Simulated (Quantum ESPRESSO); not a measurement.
# Grüneisen parameters and expansion of KI (Fm-3m), part 4 of 8

Aim: how the vibrations of KI shift with volume, and the expansion that follows.

Experimental results on record:
- volume expansion coefficient 113.7 1e-6/K near room temperature (given in “Descriptors for thermal expansion in solids”, 2017, arXiv:1701.03966)

Quantum ESPRESSO 7.5; DFT LDA, scalar-relativistic, plane waves, GBRV ultrasoft pseudopotentials.

So far. Step 3 (Relaxation): After the last step pw.x solved the final cell once more on a basis chosen for it, which moves the energy without moving the atoms. Step 4 (Ground state at this cell): On a basis chosen for the relaxed cell the pressure is -0.29 GPa; this rest, from the change of basis and mesh, shifts the reference volume slightly, and the fit over volumes finds the true minimum.

**5. Zone-centre response**

In a polar crystal the Born charges and ε∞ give the long-range dipole term that a finite supercell misses.

The input, ph.in:

```
phonons
&inputph
   prefix = 'x'
   outdir = './tmp'
   fildyn = 'x.dyn'
   tr2_ph = 1.0d-18
   epsil = .true.
/
0.000000000 0.000000000 0.000000000
```

The input, scf.in:

```
&control
   calculation = 'scf'
   prefix = 'x'
   outdir = './tmp'
   pseudo_dir = './pseudo'
   tprnfor = .true.
   tstress = .true.
/
&system
   ibrav = 0
   nat = 2
   ntyp = 2
   ecutwfc = 40.0
   ecutrho = 240.0
   occupations = 'fixed'
   nbnd = 10
/
&electrons
   conv_thr = 1.0d-12
   mixing_beta = 0.7
   electron_maxstep = 100
/
ATOMIC_SPECIES
 K      39.0983  K.upf
 I     126.9045  I.upf
CELL_PARAMETERS angstrom
     0.000000000    3.391868785    3.391868785
     3.391868785    0.000000000    3.391868785
     3.391868785    3.391868785    0.000000000
ATOMIC_POSITIONS crystal
 K      0.000000000   0.000000000   0.000000000
 I      0.500000000   0.500000000   0.500000000
K_POINTS automatic
 8 8 8 0 0 0
```

Started as:

```
OMP_NUM_THREADS=1 mpirun -n 8 ph.x -nk 8 -in ph.in > ph.out
```

Log:

```text
[banner, memory and clock lines left out]
Program PHONON v.7.5

     ./tmp/x.save/

     IMPORTANT: XC functional enforced from input :
     Exchange-correlation= PZ
                           (   1   1   0   0   0   0   0)
     Any further DFT definition will be discarded
     Please, verify this is what you really want

     G-vector sticks info

     Check: negative core charge=   -0.000002
     Reading collected, re-writing distributed wavefunctions in ./tmp/

     Number and degeneracy of irreps per q-point
       N         xq(1)         xq(2)         xq(3)   N irreps
       1   0.000000000   0.000000000   0.000000000       2
        3   3

     Calculation of q =    0.0000000   0.0000000   0.0000000

     phonons

     bravais-lattice index     =            0
     lattice parameter (alat)  =       9.0647  a.u.
     unit-cell volume          =     526.6762 (a.u.)^3
     number of atoms/cell      =            2
     number of atomic types    =            2
     kinetic-energy cut-off    =      40.0000  Ry
     charge density cut-off    =     240.0000  Ry
     convergence threshold     =      1.0E-18
     beta                      =       0.7000
     number of iterations used =            4
     Exchange-correlation= PZ
                           (   1   1   0   0   0   0   0)

     celldm(1)=    9.06469  celldm(2)=    0.00000  celldm(3)=    0.00000
     celldm(4)=    0.00000  celldm(5)=    0.00000  celldm(6)=    0.00000

     crystal axes: (cart. coord. in units of alat)
               a(1) = (  0.0000  0.7071  0.7071 )
               a(2) = (  0.7071  0.0000  0.7071 )
               a(3) = (  0.7071  0.7071  0.0000 )

     reciprocal axes: (cart. coord. in units 2 pi/alat)
               b(1) = ( -0.7071  0.7071  0.7071 )
               b(2) = (  0.7071 -0.7071  0.7071 )
               b(3) = (  0.7071  0.7071 -0.7071 )

     Atoms inside the unit cell:

     Cartesian axes

     site n.  atom      mass           positions (alat units)
        1  K      39.0983   tau(    1) = (    0.00000    0.00000    0.00000  )
        2  I     126.9045   tau(    2) = (    0.70711    0.70711    0.70711  )

     Computing dynamical matrix for
                    q = (   0.0000000   0.0000000   0.0000000 )

     49 Sym.Ops. (with q -> -q+G )

     G cutoff =  499.5251  (  33079 G-vectors)     FFT grid: ( 45, 45, 45)
     G cutoff =  333.0167  (  18053 G-vectors)  smooth grid: ( 40, 40, 40)
     number of k points=    29
                       cart. coord. in units 2pi/alat
        k(    1) = (   0.0000000   0.0000000   0.0000000), wk =   0.0039062
        k(    2) = (   0.0883883   0.0883883  -0.0883883), wk =   0.0312500
        k(    3) = (   0.1767767   0.1767767  -0.1767767), wk =   0.0312500
        k(    4) = (   0.2651650   0.2651650  -0.2651650), wk =   0.0312500
        k(    5) = (  -0.3535534  -0.3535534   0.3535534), wk =   0.0156250
        k(    6) = (   0.1767767   0.0000000   0.0000000), wk =   0.0234375
        k(    7) = (   0.2651650   0.0883883  -0.0883883), wk =   0.0937500
        k(    8) = (   0.3535534   0.1767767  -0.1767767), wk =   0.0937500
        k(    9) = (  -0.2651650  -0.4419417   0.4419417), wk =   0.0937500
        k(   10) = (  -0.1767767  -0.3535534   0.3535534), wk =   0.0937500
        k(   11) = (  -0.0883883  -0.2651650   0.2651650), wk =   0.0937500
        k(   12) = (   0.0000000  -0.1767767   0.1767767), wk =   0.0468750
        k(   13) = (   0.3535534   0.0000000   0.0000000), wk =   0.0234375
        k(   14) = (   0.4419417   0.0883883  -0.0883883), wk =   0.0937500
        k(   15) = (  -0.1767767  -0.5303301   0.5303301), wk =   0.0937500
        k(   16) = (  -0.0883883  -0.4419417   0.4419417), wk =   0.0937500
[...]
k(   22) = (   0.3535534   0.1767767   0.0000000), wk =   0.0937500
        k(   23) = (  -0.2651650  -0.4419417   0.6187184), wk =   0.1875000
        k(   24) = (  -0.1767767  -0.3535534   0.5303301), wk =   0.0937500
        k(   25) = (  -0.1767767  -0.5303301   0.7071068), wk =   0.0937500
        k(   26) = (  -0.0883883  -0.4419417   0.6187184), wk =   0.1875000
        k(   27) = (   0.0000000  -0.3535534   0.5303301), wk =   0.0937500
        k(   28) = (  -0.7071068   0.1767767  -0.0000000), wk =   0.0468750
        k(   29) = (  -0.7071068   0.3535534   0.0000000), wk =   0.0234375

     PseudoPot. # 1 for K  read from file:
     ./pseudo/K.upf
     Pseudo is Ultrasoft + core correction, Zval =  9.0
     Using radial grid of  841 points,  6 beta functions with:
                l(1) =   0
                l(2) =   0
                l(3) =   1
                l(4) =   1
                l(5) =   2
                l(6) =   2
     Q(r) pseudized with  6 coefficients,  rinner =    1.500   1.500   1.500
                                                       1.500   1.500

     PseudoPot. # 2 for I  read from file:
     ./pseudo/I.upf
     Pseudo is Ultrasoft + core correction, Zval =  7.0
     Using radial grid of  893 points,  6 beta functions with:
                l(1) =   0
                l(2) =   0
                l(3) =   1
                l(4) =   1
                l(5) =   2
                l(6) =   2
     Q(r) pseudized with  8 coefficients,  rinner =    1.500   1.500   1.500
                                                       1.500   1.500

     Mode symmetry, O_h (m-3m)  point group:

     Electric field:
     Dielectric constant
     Born effective charges as d Force / d E

     Atomic displacements:
     There are    2 irreducible representations

     Representation     1      3 modes -  To be done

     Representation     2      3 modes -  To be done

     Alpha used in Ewald sum =   2.4000

     Electric Fields Calculation

      thresh= 1.000E-02 alpha_mix =  0.700 |ddv_scf|^2 =  1.780E-07

      thresh= 4.219E-05 alpha_mix =  0.700 |ddv_scf|^2 =  1.638E-08

      thresh= 1.280E-05 alpha_mix =  0.700 |ddv_scf|^2 =  1.071E-10

      thresh= 1.035E-06 alpha_mix =  0.700 |ddv_scf|^2 =  1.470E-11

      thresh= 3.835E-07 alpha_mix =  0.700 |ddv_scf|^2 =  1.619E-13

      thresh= 4.024E-08 alpha_mix =  0.700 |ddv_scf|^2 =  4.192E-16

      thresh= 2.047E-09 alpha_mix =  0.700 |ddv_scf|^2 =  1.446E-17

      thresh= 3.803E-10 alpha_mix =  0.700 |ddv_scf|^2 =  6.650E-20

     End of electric fields calculation

          Dielectric constant in cartesian axis

          (       3.153632912       0.000000000      -0.000000000 )
          (       0.000000000       3.153632912      -0.000000000 )
          (       0.000000000      -0.000000000       3.153632912 )

          Effective charges (d Force / dE) in cartesian axis without acoustic sum rule applied (asr)

           atom    1  K     Mean Z*:        1.08586
      Ex  (        1.08586        0.00000        0.00000 )
      Ey  (        0.00000        1.08586        0.00000 )
      Ez  (        0.00000        0.00000        1.08586 )
           atom    2  I     Mean Z*:       -1.10061
      Ex  (       -1.10061       -0.00000       -0.00000 )
      Ey  (       -0.00000       -1.10061       -0.00000 )
      Ez  (       -0.00000        0.00000       -1.10061 )

          Effective charges Sum: Mean:       -0.01474
             -0.01474        0.00000       -0.00000
              0.00000       -0.01474        0.00000
             -0.00000        0.00000       -0.01474

          Effective charges (d Force / dE) in cartesian axis with asr applied:
           atom    1  K     Mean Z*:        1.09324
      E*x (        1.09324        0.00000        0.00000 )
      E*y (        0.00000        1.09324        0.00000 )
      E*z (        0.00000        0.00000        1.09324 )
           atom    2  I     Mean Z*:       -1.09324
      E*x (       -1.09324       -0.00000       -0.00000 )
      E*y (       -0.00000       -1.09324       -0.00000 )
      E*z (       -0.00000       -0.00000       -1.09324 )

     Representation #   1 modes #   1   2   3

     Self-consistent Calculation

      thresh= 1.000E-02 alpha_mix =  0.700 |ddv_scf|^2 =  5.466E-08

      thresh= 2.338E-05 alpha_mix =  0.700 |ddv_scf|^2 =  4.681E-09

      thresh= 6.841E-06 alpha_mix =  0.700 |ddv_scf|^2 =  2.937E-10

      thresh= 1.714E-06 alpha_mix =  0.700 |ddv_scf|^2 =  4.989E-12

      thresh= 2.234E-07 alpha_mix =  0.700 |ddv_scf|^2 =  1.752E-13

      thresh= 4.185E-08 alpha_mix =  0.700 |ddv_scf|^2 =  7.243E-16

      thresh= 2.691E-09 alpha_mix =  0.700 |ddv_scf|^2 =  3.905E-17

      thresh= 6.249E-10 alpha_mix =  0.700 |ddv_scf|^2 =  5.284E-20

     End of self-consistent calculation

     Convergence has been achieved

     Representation #   2 modes #   4   5   6

     Self-consistent Calculation

      thresh= 1.000E-02 alpha_mix =  0.700 |ddv_scf|^2 =  5.033E-07

      thresh= 7.094E-05 alpha_mix =  0.700 |ddv_scf|^2 =  8.579E-08

      thresh= 2.929E-05 alpha_mix =  0.700 |ddv_scf|^2 =  2.065E-10

      thresh= 1.437E-06 alpha_mix =  0.700 |ddv_scf|^2 =  1.165E-11

      thresh= 3.413E-07 alpha_mix =  0.700 |ddv_scf|^2 =  1.765E-14

      thresh= 1.328E-08 alpha_mix =  0.700 |ddv_scf|^2 =  2.068E-16

      thresh= 1.438E-09 alpha_mix =  0.700 |ddv_scf|^2 =  7.150E-18

      thresh= 2.674E-10 alpha_mix =  0.700 |ddv_scf|^2 =  1.413E-20

     End of self-consistent calculation

     Convergence has been achieved

     Number of q in the star =    1
     List of q in the star:
          1   0.000000000   0.000000000   0.000000000

          Dielectric constant in cartesian axis

          (       3.153632912       0.000000000      -0.000000000 )
          (       0.000000000       3.153632912      -0.000000000 )
          (       0.000000000      -0.000000000       3.153632912 )

          Effective charges (d Force / dE) in cartesian axis without acoustic sum rule applied (asr)

           atom    1  K     Mean Z*:        1.08586
      Ex  (        1.08586        0.00000        0.00000 )
      Ey  (        0.00000        1.08586        0.00000 )
      Ez  (        0.00000        0.00000        1.08586 )
           atom    2  I     Mean Z*:       -1.10061
      Ex  (       -1.10061       -0.00000       -0.00000 )
      Ey  (       -0.00000       -1.10061       -0.00000 )
      Ez  (       -0.00000        0.00000       -1.10061 )

          Effective charges Sum: Mean:       -0.01474
             -0.01474        0.00000       -0.00000
              0.00000       -0.01474        0.00000
             -0.00000        0.00000       -0.01474

          Effective charges (d Force / dE) in cartesian axis with asr applied:
           atom    1  K     Mean Z*:        1.09324
      E*x (        1.09324        0.00000        0.00000 )
      E*y (        0.00000        1.09324        0.00000 )
      E*z (        0.00000        0.00000        1.09324 )
           atom    2  I     Mean Z*:       -1.09324
      E*x (       -1.09324       -0.00000       -0.00000 )
      E*y (       -0.00000       -1.09324       -0.00000 )
      E*z (       -0.00000       -0.00000       -1.09324 )

     Diagonalizing the dynamical matrix

     q = (    0.000000000   0.000000000   0.000000000 )

 **************************************************************************
     freq (    1) =      -0.240502 [THz] =      -8.022274 [cm-1]
     freq (    2) =      -0.240502 [THz] =      -8.022274 [cm-1]
     freq (    3) =      -0.240502 [THz] =      -8.022274 [cm-1]
     freq (    4) =       3.554439 [THz] =     118.563325 [cm-1]
     freq (    5) =       3.554439 [THz] =     118.563325 [cm-1]
     freq (    6) =       3.554439 [THz] =     118.563325 [cm-1]
 **************************************************************************

     Mode symmetry, O_h (m-3m)  point group:

     freq (   1-   3) =         -8.0  [cm-1]   --> T_1u G_15  G_4- I
     freq (   4-   6) =        118.6  [cm-1]   --> T_1u G_15  G_4- I
```

It took 2.6 min on 8 MPI ranks of Arm Neoverse N1, shared host; 20 min of CPU time.

This step gave:

```yaml
gamma_frequencies: -8.02, -8.02, -8.02, 118.6, 118.6, 118.6 cm⁻¹ (negative: imaginary)
gamma_symmetry: T_1u G_15 G_4- I, T_1u G_15 G_4- I, T_1u G_15 G_4- I, T_1u G_15 G_4- I, T_1u G_15 G_4- I, T_1u G_15 G_4- I
```

ε∞:

```
3.15 0.00 0.00
0.00 3.15 0.00
0.00 0.00 3.15
```

Born charge (rows field, columns displacement), before the sum rule (e), principal values of the symmetric part by kind of site:

```csv
atom,atoms with these values,low,middle,high,mean
K1,1,1.09,1.09,1.09,1.09
I2,1,-1.10,-1.10,-1.10,-1.10
```

In full for K1:

```
1.09 0.00 0.00
0.00 1.09 0.00
0.00 0.00 1.09
```

The Born charges sum to zero within 0.015 e; the rest is removed before use. Acoustic frequencies in this log differ from zero by the error of the sum rule, which ph.x does not impose.

(Continued in part 5 of 8.)

[Logs are printed without paths, hosts, clocks, repeated set-up lines and the standing remarks that a program may print on its own settings, such as how far it seeks lower states.]

[Hosts, paths, dates, database ids (printed as entryN), source tags and the programs' standing remarks are cut or masked in the printed files.]

[A step with changed settings may run another functional than the one named; its input shows which.]

[Pressures of single members of a volume series are the stress at the run's cutoff; with an incomplete basis they can lie off −dE/dV of the same runs, and they are not shown converged.]
